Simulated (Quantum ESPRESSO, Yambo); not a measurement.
Related calculations, starting from Mg2Si (Fm-3m).

Symmetry: Fm-3m, No. 225, cubic system. Conventional cell: a = 6.350 Å, b = 6.350 Å, c = 6.350 Å, α = 90.00°, β = 90.00°, γ = 90.00°. Mg has 4 Si at 2.75 Å nearest. Nearest to Si lie 8 Mg at 2.75 Å. Farther neighbours are not listed.

```cif
data_structure
_symmetry_space_group_name_H-M 'P 1'
_symmetry_Int_Tables_number 1
_cell_length_a 4.4901
_cell_length_b 4.4901
_cell_length_c 4.4901
_cell_angle_alpha 60.000
_cell_angle_beta 60.000
_cell_angle_gamma 60.000
_cell_volume 64.01
loop_
_atom_site_label
_atom_site_type_symbol
_atom_site_fract_x
_atom_site_fract_y
_atom_site_fract_z
_atom_site_occupancy
Mg1 Mg 0.25000 0.25000 0.25000 1
Mg2 Mg 0.75000 0.75000 0.75000 1
Si3 Si 0.00000 0.00000 0.00000 1
```

The cell and positions come from the Crystallography Open Database and are kept as given unless a step says otherwise.

G0W0 on PBE (4×4×4 mesh, Godby-Needs plasmon pole) with the screening cutoff raised and the other setting held. Program: Yambo 5.3.0.

```
                             run  1000 × cutoff^(−3/2) (eV^(−3/2))  G0W0 gap (eV)
116 bands, screening to 340.1 eV                            0.1594          0.624
116 bands, screening to 272.1 eV                            0.2228          0.623
116 bands, screening to 108.8 eV                            0.8812          0.612
   116 bands, screening to 68 eV                             1.783          0.543
```

**Question.** Fit the values against 1000 × cutoff^(−3/2) by a straight line and predict the withheld run, 116 bands, screening to 217.7 eV (1000 × cutoff^(−3/2) = 0.3113). How good is the prediction?

Least squares: the means are x = 0.7617 and y = 0.601 eV; Σ(x − x̄)(y − ȳ) = -0.0838 and Σ(x − x̄)² = 1.711, so the slope is -0.04897.

G0W0: 0.638 −0.0490 x eV, with an r.m.s. residual of 0.010 eV. It predicts 0.623 eV; the run gave 0.623 eV, a miss of +0.000 eV, 0 % of the range of the series. The miss is well under the scatter of the fit, which is partly luck.

With all rows in place the slope between neighbours lies between -0.07685 and -0.005094, so the series is no line and its intercept is not to be trusted; the two rows nearest to it give 0.625 eV.

Bands and cutoff are coupled, so one setting never gives the basis limit.

Limits: not at the basis limit; coarse k mesh.

Measured cost of this study's runs, whether or not they are used above (PBE, Mg2Si, 3 atoms, cutoff 76 Ry), all on 4 MPI ranks of Arm Neoverse V1, shared host:

| program | run | k-mesh | bands | wall time |
| --- | --- | --- | --- | --- |
| Quantum ESPRESSO's pw.x | SCF | 6×6×6 | – | 6.9 s |
| Quantum ESPRESSO's pw.x | states at fixed density | 4×4×4 | 423 | 65 s |

Each time is that of one step. Some steps read the files of earlier runs, which need not all be listed here.

[Paths, hosts, dates, memory and timing lines, banners, echoed tables and standing remarks are left out of the program output.]

[Logs are printed without paths, hosts, clocks, repeated set-up lines and the standing remarks that a program may print on its own settings, such as how far it seeks lower states.]

[Runs of the session that timed out or met a known fault of the program may be left out.]

[Hosts, paths, dates, database ids (printed as entryN), source tags and the programs' standing remarks are cut or masked in the printed files.]

[This study's Quantum ESPRESSO runs used version 7.5.]
